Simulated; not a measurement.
**Collinear magnetic orders of GdRu2**

Wanted: the moments of GdRu2 and the energy of each order that was tried.

Method: PBEsol with U = 6 eV on Gd f; plane-wave spin-polarised DFT, collinear, default PAW files, self-consistent single point.

**1. Starting point**

It takes space group R-3m (No. 166, trigonal). Conventional cell: a = 5.340 Å, b = 5.340 Å, c = 13.046 Å, α = 90.00°, β = 90.00°, γ = 120.00°. Gd has 12 Ru at 3.12 to 3.13 Å and 4 Gd at 3.26 to 3.27 Å nearest. Ru has 6 Ru at 2.66 to 2.67 Å and 6 Gd at 3.13 Å nearest. Nearest to Ru lie 6 Ru at 2.66 to 2.67 Å and 6 Gd at 3.12 to 3.13 Å. Farther neighbours are not listed.

As a file:

```cif
data_structure
_symmetry_space_group_name_H-M 'R-3m:H'
_symmetry_Int_Tables_number 166
_cell_length_a 5.3396
_cell_length_b 5.3396
_cell_length_c 13.0462
_cell_angle_alpha 90.000
_cell_angle_beta 90.000
_cell_angle_gamma 120.000
_cell_volume 322.14
loop_
_atom_site_label
_atom_site_type_symbol
_atom_site_symmetry_multiplicity
_atom_site_Wyckoff_symbol
_atom_site_fract_x
_atom_site_fract_y
_atom_site_fract_z
_atom_site_occupancy
Gd1 Gd 6 c 0.33333 0.66667 0.04172 1
Ru1 Ru 3 a 0.33333 0.66667 0.66667 1
Ru2 Ru 9 d 0.16667 0.33333 0.83333 1
```

**2. Start 1: ferro ++**

The first start has every moment pointing the same way.

input.yaml reads:

```yaml
crystal:
  lattice:
    - [2.6698166534, 1.5414193635, 4.3487462335]
    - [-2.6698166534, 1.5414193635, 4.3487462335]
    - [0.0, -3.082838727, 4.3487462335]
  atoms:
    - { symbol: Gd, position: [0.37505074, 0.37505074, 0.37505074], spin: 7.0 }
    - { symbol: Gd, position: [0.62500757, 0.62500757, 0.62500757], spin: 7.0 }
    - { symbol: Ru, position: [0.99999588, 0.99999588, 0.99999588] }
    - { symbol: Ru, position: [4.895e-05, 4.895e-05, 0.50000414] }
    - { symbol: Ru, position: [0.50000414, 4.895e-05, 4.895e-05] }
    - { symbol: Ru, position: [4.895e-05, 0.50000414, 4.895e-05] }
magnetization:
  spin_polarized: true
kpoints:
  mp_grid: { grid: [8, 8, 8] }
hamiltonian:
  xc: pbesol
  hubbard:
    sites: [{ species: Gd, l: f, u_eff: 6.0 }]
    projectors: ortho-atomic
scf:
  occupations: { method: fermi_dirac, width: 0.05 }
  lower_state_search: "off"
checkpoint:
  write: ground.run
  compress: false
  write_wavefunctions: false
  write_every: 100000
```

Launch:

```bash
$ dft run input.yaml --threads 8 --pin off --max-ram 15360MiB --backend cpu --events-out ev --progress --plain --runs-dir out
```

Numbers of over 12 decimals in the logs are rounded to 6 here.

Log:

```text
Engine: dft, aarch64-unknown-linux-gnu
Pseudopotentials: kind: paw
Pseudopotential: Gd, paw, valence charge 18, recommended cutoff 420 eV (normal), Gd.paw
Pseudopotential: Ru, paw, valence charge 16, recommended cutoff 420 eV (normal), Ru.paw
Functional definition: PBEsol
  exchange = pbesol_x
  correlation = pbesol_c
Crystal: 6 atoms, lattice volume = 107.379 Å³
Basis set: ecut = 420 eV, 2085 PW (Γ)
Bands: 69, of which v1, the nominal top of the filled ones, is band 50 counted from 1 (49 counted from 0)
Symmetry: 6 space group operations
Space group: R3m (ITA 160), of the structure as read, at distance tolerance 4.8e-5 Å
Magnetic group: BNS 160.65 (UNI 1295), of the structure as read, at distance tolerance 4.8e-5 Å
k-points: 65 of 512 (time reversal used)
Non-local potential: Gd, projectors of the file, l = 0: 3, l = 1: 2, l = 2: 2, l = 3: 3
Non-local potential: Ru, projectors of the file, l = 0: 3, l = 1: 2, l = 2: 2, l = 3: 1
PAW form: soft (Blöchl's): semilocal exchange-correlation on the pseudo side does not see the compensation charge
PAW frozen core: Gd, regenerated for the run's functional, and the local potential with it (the file was generated under x = pbe(κ = 0.804, μ = 0.219515), c = pbe(β = 0.066725))
PAW frozen core: Ru, regenerated for the run's functional, and the local potential with it (the file was generated under x = pbe(κ = 0.804, μ = 0.219515), c = pbe(β = 0.066725))
PAW one-centre angular grid: Gd, 590 points (default); XC on 64 Gauss nodes
PAW one-centre angular grid: Ru, 590 points (default); XC on 64 Gauss nodes
Initial density: superposition of atomic densities (chi_scale 0.1, normalization cell, long waves kept (reshape's long-wave potential 0.00 eV rms))
Starting moments: Σ|m| = 14 μB on 2 of 6 sites
Initial wavefunctions: pseudopotential atomic-orbital guess
Functional: x = pbesol(κ = 0.804, μ = 0.123457), c = pbesol(β = 0.046)
SCF iter   1: F=—  HF=-41731.596796 eV  |F-HF|=—  |Δ(HF+E_count)|=         —  Δρ=2.45e-1 (↑2.23e-1 ↓2.45e-1)  dr2=1.12e2  dr2_m=4.08e1  M=15.730 μB ∫|m|=16.115 μB  β_m=1.00  ethr=3.10e-3  ⟨swp⟩=5.6  Hψ=28770  notcnv=0  defer=4
preconditioner: auto → Kerker (q_TF=auto, 2.696 Å⁻¹)  [metal: Δε(μ)=0.002 eV  Ē_g=9.461 eV  σ=0.050 eV  W_gap=0.01  n_scr=26 (ndim 8)  ℏωp=28.7 eV  f_vac=0.000  D(μ)=7.77/eV (n_scr^D=64)]
spin=Collinear: Kerker preconditioning applied to the charge; magnetization (m = ρ↑ − ρ↓) channel mixes plain (no charge-response kernel on spin).
SCF iter   2: F=—  HF=-41711.827883 eV  |F-HF|=—  |Δ(HF+E_count)|=    1.98e1  Δρ=5.00e-2 (↑4.49e-2 ↓5.00e-2)  dr2=1.22e1  dr2_m=3.46e-1  M=14.301 μB ∫|m|=15.469 μB  β_m=0.30  ethr=3.10e-3  ⟨swp⟩=3.1  Hψ=20573  notcnv=0  defer=221
SCF iter   3: F=—  HF=-41716.734222 eV  |F-HF|=—  |Δ(HF+E_count)|=    4.91e0  Δρ=2.40e-2 (↑1.66e-2 ↓2.40e-2)  dr2=5.13e-1  dr2_m=2.23e-1  M=14.002 μB ∫|m|=15.251 μB  β_m=0.30  ethr=3.10e-3  ⟨swp⟩=2.6  Hψ=16765  notcnv=0  defer=329
SCF iter   4: F=—  HF=-41719.912413 eV  |F-HF|=—  |Δ(HF+E_count)|=    3.18e0  Δρ=1.53e-2 (↑1.10e-2 ↓1.53e-2)  dr2=1.87e-1  dr2_m=1.15e-1  M=13.910 μB ∫|m|=15.253 μB  β_m=0.30  ethr=5.13e-4  ⟨swp⟩=2.2  Hψ=16430  notcnv=0  defer=745
SCF iter   5: F=—  HF=-41721.366793 eV  |F-HF|=—  |Δ(HF+E_count)|=    1.45e0  Δρ=8.99e-3 (↑8.18e-3 ↓8.99e-3)  dr2=2.52e-2  dr2_m=6.47e-2  M=13.845 μB ∫|m|=15.289 μB  β_m=0.30  ethr=1.87e-4  ⟨swp⟩=3.5  Hψ=17535  notcnv=0  defer=756
SCF iter   6: F=—  HF=-41722.037598 eV  |F-HF|=—  |Δ(HF+E_count)|=   6.71e-1  Δρ=6.44e-3 (↑6.44e-3 ↓5.62e-3)  dr2=5.11e-3  dr2_m=3.42e-2  M=13.790 μB ∫|m|=15.312 μB  β_m=0.30  ethr=2.52e-5  ⟨swp⟩=2.8  Hψ=14521  notcnv=0  defer=739
Mixer restart at iter 6: flushing history
spin-set hold released at iteration 6 (site moments contracting): the magnetisation degrees of freedom join the quasi-Newton model from the next iteration; the mixer history was flushed
SCF iter   7: F=—  HF=-41722.369487 eV  |F-HF|=—  |Δ(HF+E_count)|=   3.32e-1  Δρ=4.74e-3 (↑4.74e-3 ↓3.80e-3)  dr2=2.67e-3  dr2_m=1.71e-2  M=13.743 μB ∫|m|=15.332 μB  β_m=0.65  ethr=5.11e-6  ⟨swp⟩=2.9  Hψ=14969  notcnv=0  defer=741
SCF iter   8: F=—  HF=-41722.702065 eV  |F-HF|=—  |Δ(HF+E_count)|=   3.33e-1  Δρ=2.56e-3 (↑2.56e-3 ↓2.38e-3)  dr2=4.34e-2  dr2_m=1.14e-3  M=13.597 μB ∫|m|=15.413 μB  β_m=0.53  ethr=2.67e-6  ⟨swp⟩=3.7  Hψ=19303  notcnv=0  defer=732
SCF iter   9: F=—  HF=-41722.699299 eV  |F-HF|=—  |Δ(HF+E_count)|=   2.77e-3  Δρ=1.10e-3 (↑1.10e-3 ↓1.09e-3)  dr2=1.82e-3  dr2_m=9.57e-4  M=13.591 μB ∫|m|=15.422 μB  β_m=0.69  ethr=2.67e-6  ⟨swp⟩=2.2  Hψ=16322  notcnv=0  defer=736
SCF iter  10: F=—  HF=-41722.699603 eV  |F-HF|=—  |Δ(HF+E_count)|=   3.04e-4  Δρ=7.25e-4 (↑7.25e-4 ↓6.15e-4)  dr2=6.41e-5  dr2_m=4.26e-4  M=13.564 μB ∫|m|=15.454 μB  β_m=0.84  ethr=1.82e-6  ⟨swp⟩=1.8  Hψ=9401  notcnv=0  defer=736
SCF iter  11: F=—  HF=-41722.700013 eV  |F-HF|=—  |Δ(HF+E_count)|=   4.11e-4  Δρ=4.60e-4 (↑2.68e-4 ↓4.60e-4)  dr2=2.66e-4  dr2_m=1.04e-4  M=13.529 μB ∫|m|=15.499 μB  β_m=0.84  ethr=6.41e-8  ⟨swp⟩=2.4  Hψ=16328  notcnv=0  defer=740
SCF iter  12: F=—  HF=-41722.700018 eV  |F-HF|=—  |Δ(HF+E_count)|=   4.29e-6  Δρ=1.41e-4 (↑1.41e-4 ↓1.18e-4)  dr2=3.27e-6  dr2_m=1.61e-5  M=13.510 μB ∫|m|=15.529 μB  β_m=0.92  ethr=6.41e-8  ⟨swp⟩=2.4  Hψ=15801  notcnv=0  defer=740
SCF iter  13: F=—  HF=-41722.700038 eV  |F-HF|=—  |Δ(HF+E_count)|=   2.00e-5  Δρ=4.65e-5 (↑2.96e-5 ↓4.65e-5)  dr2=3.72e-6  dr2_m=7.21e-7  M=13.501 μB ∫|m|=15.545 μB  β_m=0.78  ethr=3.27e-9  ⟨swp⟩=3.2  Hψ=17547  notcnv=0  defer=740
SCF iter  14: F=—  HF=-41722.700037 eV  |F-HF|=—  |Δ(HF+E_count)|=   7.80e-7  Δρ=1.27e-5 (↑1.27e-5 ↓1.08e-5)  dr2=5.38e-7  dr2_m=5.98e-8  M=13.499 μB ∫|m|=15.548 μB  β_m=0.89  ethr=3.27e-9  ⟨swp⟩=2.0  Hψ=13597  notcnv=0  defer=740
iter 15 met the thresholds in force, and the SCF goes on: an eigenvalue changes by 0.65 meV, over its tolerance of 0.50 meV (output.eigenvalues, Limitations)
SCF iter  15: F=-41722.700037 eV  HF=-41722.700037 eV  |F-HF|=2.27e-8  |Δ(HF+E_count)|=   1.54e-8  Δρ=2.30e-6 (↑2.25e-6 ↓2.30e-6)  dr2=2.81e-8  dr2_m=6.36e-10  M=13.498 μB ∫|m|=15.550 μB  β_m=0.95  ethr=1.00e-10  ⟨swp⟩=2.3  Hψ=24859  notcnv=0
SCF iter  16: F=-41722.700037 eV  HF=-41722.700037 eV  |F-HF|=2.60e-9  |Δ(HF+E_count)|=   1.50e-9  Δρ=7.32e-7 (↑7.32e-7 ↓6.29e-7)  dr2=3.01e-9  dr2_m=5.42e-11  M=13.498 μB ∫|m|=15.549 μB  ethr=2.81e-11  ⟨swp⟩=1.2  Hψ=22874  notcnv=0
SCF 1 converged in 16 iterations: F = -41722.700037 eV  dr2 = 3.01e-9
  greatest PAW one-centre occupation: 0.999 electrons in one spin orbital (limit 2), on the Ru atom at site 4 (counted from 0), in its partial waves of l = 0
SCF converged after 16 iterations
an eigenvalue changed by more than its tolerance at an iteration that met the thresholds in force, so the SCF went on 1 time: the last check found none over its tolerance
Magnetization: 13.4982 μB (56.7491 up, 43.2509 down)
Absolute magnetization: 15.5495 μB (∫|ρ↑−ρ↓|, with the PAW one-centre terms)
Spin contamination: 0.6517 ħ² per cell (⟨S²⟩ above its minimum at these occupations)
Per-site moments (μB) at R_I (Å): [(7.115123, 1.288960), (7.115167, 1.289062), (-0.249701, 1.099306), (-0.248197, 1.099306), (-0.248197, 1.099306), (-0.248197, 1.099306)]
Free energy (F): -41722.700037 eV
Harris-Foulkes:  -41722.700037 eV  (|F-HF|=2.60e-9)
Internal energy: -41722.645878 eV  (E = F + TS)
E sigma→0 (E₀):  -41722.672957 eV
Entropy (-TS):   -0.054159 eV (-9.026 meV/atom)
Fermi energy:    19.027567 eV
--- Per-component energies (eV) ---
  E_band       = -300.968953
  E_kinetic    = 2874.181625
  E_local      = -9188.369995  (includes V_loc(G=0)·N_el)
  E_nonlocal   = 1957.635063
  E_hartree    = 3330.475134
  E_xc         = -1224.368913
  E_vxc        = -1463.560498  (∫ρ·V_xc dr)
  E_hubbard    = 0.260942  (on-site DFT+U / exact-exchange correction)
  E_vhub       = -41.650125  (the Hubbard potential's part of the band-sum identity)
  E_paw        = -26289.403188  (= ΣΔE_a)
  E_vpaw       = -1100.154513  (= ΣTr[D̂ρ^β])
  E_aug_tail   = -0.000839  (compensation charges beyond the density's cutoff)
  E_ewald      = -13185.391232
  E_core_change = 2.335526  (= ΣΔE_core)
  E_smearing   = -0.054159  (= −TS)
  E_closure    = 0.000000  (closes the sum)
  Σ components = -41722.700037   (vs F -41722.700037, Δ=0.00e0)
Occupation matrices written to <dir>
```

The job ended after 20 s (8 threads of Arm Neoverse V2, shared host; peak memory 1.2 GiB).

Site moment by atom:

| atom | site moment (μB) |
| --- | --- |
| Gd1 | 7.12 |
| Gd2 | 7.12 |
| Ru3 | -0.25 |
| Ru4 | -0.25 |
| Ru5 | -0.25 |
| Ru6 | -0.25 |

The run ends ferromagnetic, with moments up to 7.12 μB.

**3. Order 2, typed as antiferro +−**

Opposed moments come next; the k mesh has the same density, so that energies compare.

input.yaml, as its differences from that of step 2:

```diff
@@ -7,3 +7,3 @@
     - { symbol: Gd, position: [0.37505074, 0.37505074, 0.37505074], spin: 7.0 }
-    - { symbol: Gd, position: [0.62500757, 0.62500757, 0.62500757], spin: 7.0 }
+    - { symbol: Gd, position: [0.62500757, 0.62500757, 0.62500757], spin: -7.0 }
     - { symbol: Ru, position: [0.99999588, 0.99999588, 0.99999588] }
```

Log:

```text
[...]
Crystal: 6 atoms, lattice volume = 107.379 Å³
Basis set: ecut = 420 eV, 2085 PW (Γ)
Bands: 69, of which v1, the nominal top of the filled ones, is band 50 counted from 1 (49 counted from 0)
Symmetry: 6 space group operations
[...]
k-points: 65 of 512 (time reversal used)
[...]
Starting moments: Σ|m| = 14 μB on 2 of 6 sites
Starting magnetic order: compensated ferrimagnet; no operation exchanges its spin sublattices
[...]
SCF iter   1: F=—  HF=-41731.876853 eV  |F-HF|=—  |Δ(HF+E_count)|=         —  Δρ=2.35e-1 (↑2.35e-1 ↓2.35e-1)  dr2=1.15e2  dr2_m=4.07e1  M=0.000 μB ∫|m|=15.498 μB  β_m=1.00  ethr=3.10e-3  ⟨swp⟩=5.7  Hψ=29554  notcnv=0  defer=41
[...]
SCF iter  14: F=-41722.664444 eV  HF=-41722.664444 eV  |F-HF|=3.17e-9  |Δ(HF+E_count)|=   6.08e-8  Δρ=1.46e-6 (↑1.46e-6 ↓1.46e-6)  dr2=6.63e-9  dr2_m=4.55e-10  M=0.000 μB ∫|m|=14.409 μB  ethr=1.00e-10  ⟨swp⟩=3.4  Hψ=20359  notcnv=0
SCF 1 converged in 14 iterations: F = -41722.664444 eV  dr2 = 6.63e-9
[...]
SCF converged after 14 iterations
Magnetization: 0.0000 μB (50.0000 up, 50.0000 down)
Absolute magnetization: 14.4115 μB (∫|ρ↑−ρ↓|, with the PAW one-centre terms)
[...]
Per-site moments (μB) at R_I (Å): [(7.075943, 1.288960), (-7.075978, 1.289062), (2.124460173699842e-5, 1.099306), (-9.006371875143204e-7, 1.099306), (-9.006371878290414e-7, 1.099306), (-9.006371877570302e-7, 1.099306)]
Free energy (F): -41722.664444 eV
[...]
Internal energy: -41722.603788 eV  (E = F + TS)
E sigma→0 (E₀):  -41722.634116 eV
Entropy (-TS):   -0.060656 eV (-10.109 meV/atom)
Fermi energy:    19.019097 eV
[...]
Occupation matrices written to <dir>
```

Elapsed: 16 s, on 8 threads; peak memory 1.2 GiB.

Site moment by atom:

| atom | site moment (μB) |
| --- | --- |
| Gd1 | 7.08 |
| Gd2 | -7.08 |
| Ru3 | 0.00 |
| Ru4 | 0.00 |
| Ru5 | 0.00 |
| Ru6 | 0.00 |

The run ends antiferromagnetic, with moments up to 7.08 μB, 5.93 meV an atom above the first run in free energy.

**4. Run 3 (antiferro q=(0,1/2,1/2) +−+−)**

Wavevectors q are in fractions of the reciprocal vectors of the first cell as typed.

This order needs a doubled cell of 12 atoms.

input.yaml, the sections that differ from step 3:

```yaml
crystal:
  lattice:
    - [2.6698166534, 1.5414193635, 4.3487462335]
    - [-5.3396333068, 3.082838727, 8.697492467]
    - [-2.6698166534, -1.5414193635, 8.697492467]
  atoms:
    - { symbol: Gd, position: [0.37505074, 0.0, 0.37505074], spin: 7.0 }
    - { symbol: Gd, position: [0.37505074, 0.5, 0.37505074], spin: -7.0 }
    - { symbol: Gd, position: [0.62500757, 0.0, 0.62500757], spin: 7.0 }
    - { symbol: Gd, position: [0.62500757, 0.5, 0.62500757], spin: -7.0 }
    - { symbol: Ru, position: [0.99999588, 0.0, 0.99999588] }
    - { symbol: Ru, position: [0.99999588, 0.5, 0.99999588] }
    - { symbol: Ru, position: [4.895e-05, 0.750022405, 0.50000414] }
    - { symbol: Ru, position: [4.895e-05, 0.250022405, 0.50000414] }
    - { symbol: Ru, position: [0.50000414, 0.0, 4.895e-05] }
    - { symbol: Ru, position: [0.50000414, 0.5, 4.895e-05] }
    - { symbol: Ru, position: [4.895e-05, 0.249977595, 4.895e-05] }
    - { symbol: Ru, position: [4.895e-05, 0.749977595, 4.895e-05] }
kpoints:
  mp_grid: { grid: [8, 4, 8] }
# magnetization, hamiltonian, scf, checkpoint: as in step 3
```

Log:

```text
[...]
Free energy (F): -83445.336982 eV
[...]
Internal energy: -83445.215983 eV  (E = F + TS)
E sigma→0 (E₀):  -83445.276482 eV
Entropy (-TS):   -0.120999 eV (-10.083 meV/atom)
Fermi energy:    19.018614 eV
[...]
Occupation matrices written to <dir>
[key lines of the parts left out:]
SCF converged after 15 iterations
Magnetization: 0.0000 μB (100.0000 up, 100.0000 down)
```

Elapsed: 51 s, on 8 threads; peak memory 4.1 GiB.

Site moment by atom:

| atom | site moment (μB) |
| --- | --- |
| Gd1 | 7.08 |
| Gd2 | -7.08 |
| Gd3 | 7.08 |
| Gd4 | -7.08 |
| Ru5 | 0.02 |
| Ru6 | -0.02 |
| Ru7 | 0.00 |
| Ru8 | 0.00 |
| Ru9 | 0.02 |
| Ru10 | -0.02 |
| Ru11 | 0.00 |
| Ru12 | 0.00 |

The run ends antiferromagnetic, with moments up to 7.08 μB, 5.26 meV an atom above the first run in free energy.

**5. Start 4: antiferro q=(0,0,1/2) +−+−**

A self-consistent run from these starting moments shows which magnetic state they lead to.

This order needs a doubled cell of 12 atoms.

This run holds the same structure in another cell (b 10.661 → 5.331 Å, c 9.228 → 10.661 Å, α 30.1 → 60.1°, β 54.8 → 60.1°).

input.yaml, the sections that differ from step 4:

```yaml
crystal:
  lattice:
    - [2.6698166534, 1.5414193635, 4.3487462335]
    - [-2.6698166534, 1.5414193635, 4.3487462335]
    - [0.0, -6.165677454, 8.697492467]
  atoms:
    - { symbol: Gd, position: [0.37505074, 0.37505074, 0.18752537], spin: 7.0 }
    - { symbol: Gd, position: [0.37505074, 0.37505074, 0.68752537], spin: -7.0 }
    - { symbol: Gd, position: [0.62500757, 0.62500757, 0.312503785], spin: 7.0 }
    - { symbol: Gd, position: [0.62500757, 0.62500757, 0.812503785], spin: -7.0 }
    - { symbol: Ru, position: [0.99999588, 0.99999588, 0.49999794] }
    - { symbol: Ru, position: [0.99999588, 0.99999588, 0.99999794] }
    - { symbol: Ru, position: [4.895e-05, 4.895e-05, 0.25000207] }
    - { symbol: Ru, position: [4.895e-05, 4.895e-05, 0.75000207] }
    - { symbol: Ru, position: [0.50000414, 4.895e-05, 2.4475e-05] }
    - { symbol: Ru, position: [0.50000414, 4.895e-05, 0.500024475] }
    - { symbol: Ru, position: [4.895e-05, 0.50000414, 2.4475e-05] }
    - { symbol: Ru, position: [4.895e-05, 0.50000414, 0.500024475] }
kpoints:
  mp_grid: { grid: [8, 8, 4] }
# magnetization, hamiltonian, scf, checkpoint: as in step 4
```

Log:

```text
[...]
Crystal: 12 atoms, lattice volume = 214.757 Å³
Basis set: ecut = 420 eV, 4197 PW (Γ)
Bands: 137, of which v1, the nominal top of the filled ones, is band 100 counted from 1 (99 counted from 0)
Symmetry: 2 space group operations
[...]
k-points: 78 of 256 (time reversal used)
[...]
Starting moments: Σ|m| = 28 μB on 4 of 12 sites
[...]
Free energy (F): -83445.340464 eV
[...]
Internal energy: -83445.219360 eV  (E = F + TS)
E sigma→0 (E₀):  -83445.279912 eV
Entropy (-TS):   -0.121104 eV (-10.092 meV/atom)
Fermi energy:    19.019293 eV
[...]
Occupation matrices written to <dir>
[key lines of the parts left out:]
SCF converged after 15 iterations
Magnetization: 0.0000 μB (100.0000 up, 100.0000 down)
```

Elapsed: 43 s, on 8 threads; peak memory 3.8 GiB; 5.6 min of CPU time.

The run ends antiferromagnetic, with moments up to 7.08 μB, 4.97 meV an atom above the first run in free energy.

[end of part 1 of 2]

[Logs and program files are shortened in this print: banners, set-up blocks, solver, clock and traceback lines can be left out without a mark of their own.]

[Logs are printed without paths, hosts, clocks, repeated set-up lines and the standing remarks that a program may print on its own settings, such as how far it seeks lower states.]

[Hosts, paths, dates, database ids (printed as entryN), source tags and the programs' standing remarks are cut or masked in the printed files.]

[Where a cell is said to come from a database of computed structures, the database is the Materials Project.]
